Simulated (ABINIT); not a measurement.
# A GW chain in ABINIT: SiO2 (Ama2)

Aim: the G0W0 gap of SiO2 (Ama2) on LDA, step by step.

Calculated with ABINIT 10.8.3; LDA and many-body steps on it, plane waves.

Most raw output is cut from this account.

## Step 1: The structure

It takes space group Ama2 (No. 40, orthorhombic). The conventional cell has a = 8.277 Å, b = 8.809 Å, c = 4.962 Å, α = 90.00°, β = 90.00°, γ = 90.00°. Nearest to Si lie 4 O at 1.61 Å. Nearest to O lie 2 Si at 1.61 Å. Nearest to O lie 2 Si at 1.61 Å. Farther neighbours and most contacts between anions are not listed.

The cell and positions are those that the Materials Project relaxed with its own functionals (PBE, PBE+U or r2SCAN), kept fixed.

## Step 2: Ground state

This step: ABINIT 10.8.3; DFT, LDA, plane waves, norm-conserving pseudopotentials.

The ground-state density comes first.

run.abi reads:

```
acell 3*1.0 Angstrom
rprim 
  8.277060030000 0.000000000000 0.000000000000
  0.000000000000 4.404337970000 2.481015402100
  0.000000000000 -4.404337970000 2.481015402100
ntypat 2
znucl 14 8
natom 12
typat 1 1 1 1 2 2 2 2 2 2 2 2
xred 
  0.937329060000 0.668673480000 0.340236570000
  0.437329060000 0.340236570000 0.668673480000
  0.562670940000 0.668673480000 0.340236570000
  0.062670940000 0.340236570000 0.668673480000
  0.000000000000 0.603416780000 0.603416780000
  0.543319730000 0.031927880000 0.465325530000
  0.250000000000 0.261231990000 0.573612520000
  0.456680270000 0.465325530000 0.031927880000
  0.750000000000 0.573612520000 0.261231990000
  0.043319730000 0.465325530000 0.031927880000
  0.500000000000 0.603416780000 0.603416780000
  0.956680270000 0.031927880000 0.465325530000
pp_dirpath "pseudos"
pseudos "Si.upf, O.upf"
ecut 36
ngkpt 2 4 4
nshiftk 1
shiftk 0 0 0
kptopt 1
chksymbreak 0
nband 42
occopt 1
tolvrs 1e-08
nstep 60
prtwf 0
optforces 0
optstress 0
indata_prefix "in"
outdata_prefix "out"
tmpdata_prefix "tmp"
```

Started as:

```bash
> OMP_NUM_THREADS=1 mpirun -n 8 abinit run.abi > log
```

Wall time 78 s (8 MPI ranks of Arm Neoverse V2, shared host); peak memory 1 GiB.

Numbers from this step:

| Quantity | Value |
| --- | --- |
| total energy | -4074.6641 eV |
| gap | 5.628 eV |
| k of the valence top | 0, 0, 0 |
| k of the conduction bottom | 0, 0, 0 |
| least direct gap | 5.628 eV |

The gap is direct, at Γ.

## Step 3: Bands along the symmetry lines

The cheap functional maps the bands first; the places of the edges decide which points the dearer methods must see.

run.abi, as its differences from that of step 2:

```diff
@@ -25,14 +25,62 @@
 ecut 36
-ngkpt 2 4 4
-nshiftk 1
-shiftk 0 0 0
-kptopt 1
-chksymbreak 0
-nband 42
-occopt 1
-tolvrs 1e-08
-nstep 60
+iscf -2
+irdden 1
+kptopt 0
+nkpt 48
+kpt 
+  0.00000000 0.00000000 0.00000000
+  0.00000000 -0.12500000 0.12500000
+  0.00000000 -0.25000000 0.25000000
+  0.00000000 -0.37500000 0.37500000
+  0.00000000 -0.50000000 0.50000000
+  0.00000000 -0.54266749 0.45733251
+  0.00000000 -0.58533498 0.41466502
+  0.00000000 -0.62800247 0.37199753
+  0.00000000 -0.67066996 0.32933004
+  0.00000000 -0.32933004 -0.32933004
+  0.00000000 -0.24699753 -0.24699753
+  0.00000000 -0.16466502 -0.16466502
+  0.00000000 -0.08233251 -0.08233251
+  0.00000000 0.00000000 0.00000000
+  0.12500000 0.00000000 0.00000000
+  0.25000000 0.00000000 0.00000000
+  0.37500000 0.00000000 0.00000000
+  0.50000000 0.00000000 0.00000000
+  0.50000000 -0.08233251 -0.08233251
+  0.50000000 -0.16466502 -0.16466502
+  0.50000000 -0.24699753 -0.24699753
+  0.50000000 -0.32933004 -0.32933004
+  0.50000000 -0.67066996 0.32933004
+  0.50000000 -0.62800247 0.37199753
+  0.50000000 -0.58533498 0.41466502
+  0.50000000 -0.54266749 0.45733251
+  0.50000000 -0.50000000 0.50000000
+  0.37500000 -0.50000000 0.50000000
+  0.25000000 -0.50000000 0.50000000
+  0.12500000 -0.50000000 0.50000000
+  0.00000000 -0.50000000 0.50000000
+  0.00000000 0.00000000 0.00000000
+  0.00000000 -0.12500000 0.00000000
+  0.00000000 -0.25000000 0.00000000
+  0.00000000 -0.37500000 0.00000000
+  0.00000000 -0.50000000 0.00000000
+  0.12500000 -0.50000000 0.00000000
+  0.25000000 -0.50000000 0.00000000
+  0.37500000 -0.50000000 0.00000000
+  0.50000000 -0.50000000 0.00000000
+  0.50000000 -0.37500000 0.00000000
+  0.50000000 -0.25000000 0.00000000
+  0.50000000 -0.12500000 0.00000000
+  0.50000000 0.00000000 0.00000000
+  0.50000000 -0.12500000 0.12500000
+  0.50000000 -0.25000000 0.25000000
+  0.50000000 -0.37500000 0.37500000
+  0.50000000 -0.50000000 0.50000000
+istwfk *1
+nband 47
+nbdbuf 10
+tolwfr 1e-07
+nstep 50
 prtwf 0
-optforces 0
-optstress 0
+prtvol 0
 indata_prefix "in"
```

Run time: 82 s. Hardware: 8 MPI ranks; peak memory 1.1 GiB; 11 min of CPU time.

Numbers from this step:

* gap: 5.628 eV
* k of the valence top: 0, 0, 0
* k of the conduction bottom: 0, 0, 0
* least direct gap: 5.628 eV

The gap is 5.628 eV, as in the run before at this level.

Electronic bands along the path, in eV, zero at the top of the highest filled band:

```
     point  band 29  band 30  band 31  band 32  band 33  band 34  band 35  band 36
         Γ    -0.70    -0.32    -0.11     0.00     5.63     7.98     8.47     8.84
   halfway    -0.81    -0.36    -0.30    -0.05     6.40     8.52     8.64     9.03
         Y    -0.76    -0.68    -0.39    -0.08     7.91     8.24     8.89     9.18
   halfway    -0.73    -0.59    -0.50    -0.13     8.14     8.37     8.92     9.28
        F0    -0.71    -0.65    -0.64    -0.19     8.48     8.70     8.85     9.09
jump to Δ0    -0.71    -0.65    -0.64    -0.19     8.48     8.70     8.85     9.09
   halfway    -0.65    -0.42    -0.39    -0.08     6.64     8.68     8.78     8.96
         Γ    -0.70    -0.32    -0.11     0.00     5.63     7.98     8.47     8.84
   halfway    -0.60    -0.34    -0.11    -0.04     5.86     7.29     8.86     8.91
         Z    -0.43    -0.43    -0.10    -0.10     6.48     6.48     8.96     8.96
   halfway    -0.46    -0.46    -0.27    -0.27     7.31     7.31     9.16     9.16
        B0    -0.54    -0.54    -0.44    -0.44     8.66     8.66     8.86     8.86
jump to G0    -0.54    -0.54    -0.44    -0.44     8.66     8.66     8.86     8.86
   halfway    -0.53    -0.53    -0.36    -0.36     8.42     8.42     8.69     8.69
         T    -0.55    -0.55    -0.29    -0.29     8.26     8.26     8.57     8.57
   halfway    -0.66    -0.60    -0.37    -0.14     8.01     8.29     8.75     8.81
         Y    -0.76    -0.68    -0.39    -0.08     7.91     8.24     8.89     9.18
 jump to Γ    -0.70    -0.32    -0.11     0.00     5.63     7.98     8.47     8.84
   halfway    -0.69    -0.36    -0.28    -0.08     6.42     8.59     8.69     8.99
         S    -0.79    -0.61    -0.45    -0.14     7.87     8.28     9.05     9.29
   halfway    -0.74    -0.57    -0.43    -0.20     7.98     8.37     8.75     9.05
         R    -0.62    -0.52    -0.36    -0.32     8.18     8.43     8.53     8.79
   halfway    -0.50    -0.40    -0.25    -0.21     7.12     7.15     9.10     9.20
         Z    -0.43    -0.43    -0.10    -0.10     6.48     6.48     8.96     8.96
   halfway    -0.54    -0.54    -0.20    -0.20     7.12     7.12     9.05     9.05
         T    -0.55    -0.55    -0.29    -0.29     8.26     8.26     8.57     8.57
```

## Step 4: Empty states on the mesh, 1×2×2 mesh, 588 bands

The sums over transitions need many empty states on a uniform mesh; this step solves for them.

run.abi reads:

```
acell 3*1.0 Angstrom
rprim 
  8.277060030000 0.000000000000 0.000000000000
  0.000000000000 4.404337970000 2.481015402100
  0.000000000000 -4.404337970000 2.481015402100
ntypat 2
znucl 14 8
natom 12
typat 1 1 1 1 2 2 2 2 2 2 2 2
xred 
  0.937329060000 0.668673480000 0.340236570000
  0.437329060000 0.340236570000 0.668673480000
  0.562670940000 0.668673480000 0.340236570000
  0.062670940000 0.340236570000 0.668673480000
  0.000000000000 0.603416780000 0.603416780000
  0.543319730000 0.031927880000 0.465325530000
  0.250000000000 0.261231990000 0.573612520000
  0.456680270000 0.465325530000 0.031927880000
  0.750000000000 0.573612520000 0.261231990000
  0.043319730000 0.465325530000 0.031927880000
  0.500000000000 0.603416780000 0.603416780000
  0.956680270000 0.031927880000 0.465325530000
pp_dirpath "pseudos"
pseudos "Si.upf, O.upf"
ecut 36
ngkpt 1 2 2
nshiftk 1
shiftk 0 0 0
kptopt 1
chksymbreak 0
iscf -2
irdden 1
istwfk *1
nband 588
nbdbuf 52
tolwfr 1e-09
nstep 60
prtvol 0
indata_prefix "in"
outdata_prefix "out"
tmpdata_prefix "tmp"
```

Started as:

```bash
> OMP_NUM_THREADS=2 mpirun -n 3 abinit run.abi > log
```

Wall time 6.6 min (3 MPI ranks); peak memory 0.85 GiB.

Numbers from this step:

| Property | Result |
| --- | --- |
| gap | 5.628 eV |
| k of the valence top | 0, 0, 0 |
| k of the conduction bottom | 0, 0, 0 |
| least direct gap | 5.628 eV |
| k points computed | 3 |
| lowest point of the top converged band, above the valence top | 109.4260 eV |

On this mesh the gap is 5.628 eV.

## Step 5: Screening, 1×2×2 mesh, 536 bands, screening to 201.4 eV

The RPA dielectric matrix is built and inverted for each q.

This step: RPA screening on LDA, plane waves, norm-conserving pseudopotentials.

run.abi, as its differences from that of step 4:

```diff
@@ -30,10 +30,11 @@
 chksymbreak 0
-iscf -2
-irdden 1
 istwfk *1
-nband 588
-nbdbuf 52
-tolwfr 1e-09
-nstep 60
-prtvol 0
+occopt 1
+irdwfk 1
+optdriver 3
+nband 536
+ecuteps 7.4
+inclvkb 2
+awtr 1
+symchi 1
 indata_prefix "in"
```

Started as:

```bash
> OMP_NUM_THREADS=1 mpirun -n 8 abinit run.abi > log
```

The job ended after 3 min (8 MPI ranks; peak memory 5.5 GiB).

Numbers from this step:

| Quantity | Value |
| --- | --- |
| ε∞ with local fields, on this mesh, along the program's q direction | 2.134 |
| the same without local fields | 2.352 |
| plasma frequency | 22.09 eV |
| plane waves in the screening matrix | 1141 |

Local fields lower ε∞ by 9 %. On a Γ-centred mesh this coarse the value itself is usually too large, while a short band sum pulls it down.

## Step 6: Self-energy, 1×2×2 mesh, 536 bands, screening to 201.4 eV

The self-energy is evaluated for the states that the input lists, and the levels follow from it, in one-shot runs by the linearised quasiparticle equation.

This step: G0W0 on LDA, plane waves, norm-conserving pseudopotentials.

run.abi, as its differences from that of step 5:

```diff
@@ -33,8 +33,19 @@
 irdwfk 1
-optdriver 3
+optdriver 4
 nband 536
+gwcalctyp 0
+ecutsigx 36
+symsigma 1
+nkptgw 3
+kptgw 
+  0.0000000000 0.0000000000 0.0000000000
+  0.0000000000 0.5000000000 0.0000000000
+  0.0000000000 0.5000000000 0.5000000000
+bdgw 
+  31 34
+  31 34
+  31 34
 ecuteps 7.4
-inclvkb 2
-awtr 1
-symchi 1
+irdscr 1
+ppmodel 1
 indata_prefix "in"
```

Run time: 2.3 min. Hardware: 8 MPI ranks; peak memory 5.4 GiB.

This step gave:

```
G0W0 gap on the points computed              : 8.811 eV
starting gap on the mesh                     : 5.628 eV
k of the valence top                         : 0, 0, 0
k of the conduction bottom                   : 0, 0, 0
Z at the valence top                         : 0.812
Z at the conduction bottom                   : 0.877
least direct G0W0 gap on the computed points : 8.811 eV
```

The gap on the mesh goes from 5.63 eV to 8.81 eV, a correction of +3.18 eV.

Limits: finite bands, cutoff and mesh; coarse k mesh. v1 is the top filled band, c1 the lowest empty one. The levels before and after the correction (eV, zero at the valence-band top of each column):

```
           conduction bottom  valence top
Kohn-Sham               5.63         0.00
     G0W0               8.81         0.00
```

```
           level  energy (eV)
Kohn-Sham   Γ v2       -0.107
Kohn-Sham   Γ v1        0.000
Kohn-Sham   Γ c1        5.628
Kohn-Sham   Γ c2        7.982
     G0W0   Γ v2       -0.130
     G0W0   Γ v1        0.000
     G0W0   Γ c1        8.811
     G0W0   Γ c2       11.538
```

## Step 7: Where the time went

Times are wall times on the hardware named with each run, good to a factor of about two.

```
                          step     time  share  memory (GiB)
                  ground state     78 s    9 %           1.0
bands along the symmetry lines     82 s    9 %           1.1
      empty states on the mesh  6.6 min   46 %          0.85
                     screening    3 min   21 %           5.5
                   self-energy  2.3 min   15 %           5.4
```

## Step 8: What came out

| Item | Value |
| --- | --- |
| LDA gap | 5.63 eV, direct |
| G0W0 gap on the mesh | 8.81 eV |
| GW settings | 1×2×2 mesh, 536 bands, screening to 201.4 eV, Godby-Needs plasmon pole |
| known limits | not at the basis limit; coarse k mesh |

**Reading.** G0W0 moves the gap on the mesh from 5.63 eV to 8.81 eV (+3.18 eV), with Z of 0.81 and 0.88 at the edges. Local fields lower the RPA ε∞ on this mesh from 2.35 to 2.13; a Γ-centred mesh this coarse tends to raise both, most where the direct gap is narrow, while a short band sum lowers them. The dearest step here is «empty states on the mesh». Bands and cutoff are finite, so the gap is not at the basis limit. The miss can reach some tenths of an eV and take either sign; the mesh is an error of its own. The 1×2×2 mesh is coarse for this cell, which bears on the long-range parts of exchange and screening.

[Paths, hosts, dates, memory and timing lines, banners, echoed tables and standing remarks are left out of the program output.]

[Logs are printed without paths, hosts, clocks, repeated set-up lines and the standing remarks that a program may print on its own settings, such as how far it seeks lower states.]

[Runs of the session that timed out or met a known fault of the program may be left out.]

[Hosts, paths, dates, database ids (printed as entryN), source tags and the programs' standing remarks are cut or masked in the printed files.]

[G0W0 gaps are taken among the corrected bands and points alone; a level outside them can change the order at an edge.]

[Where the unnamed code stands beside ABINIT at settings called matched, ABINIT's density can come from a denser mesh and the files from another edition; pairs whose starting gaps differed by over 0.03 eV were left out, so agreement reads better than it is.]
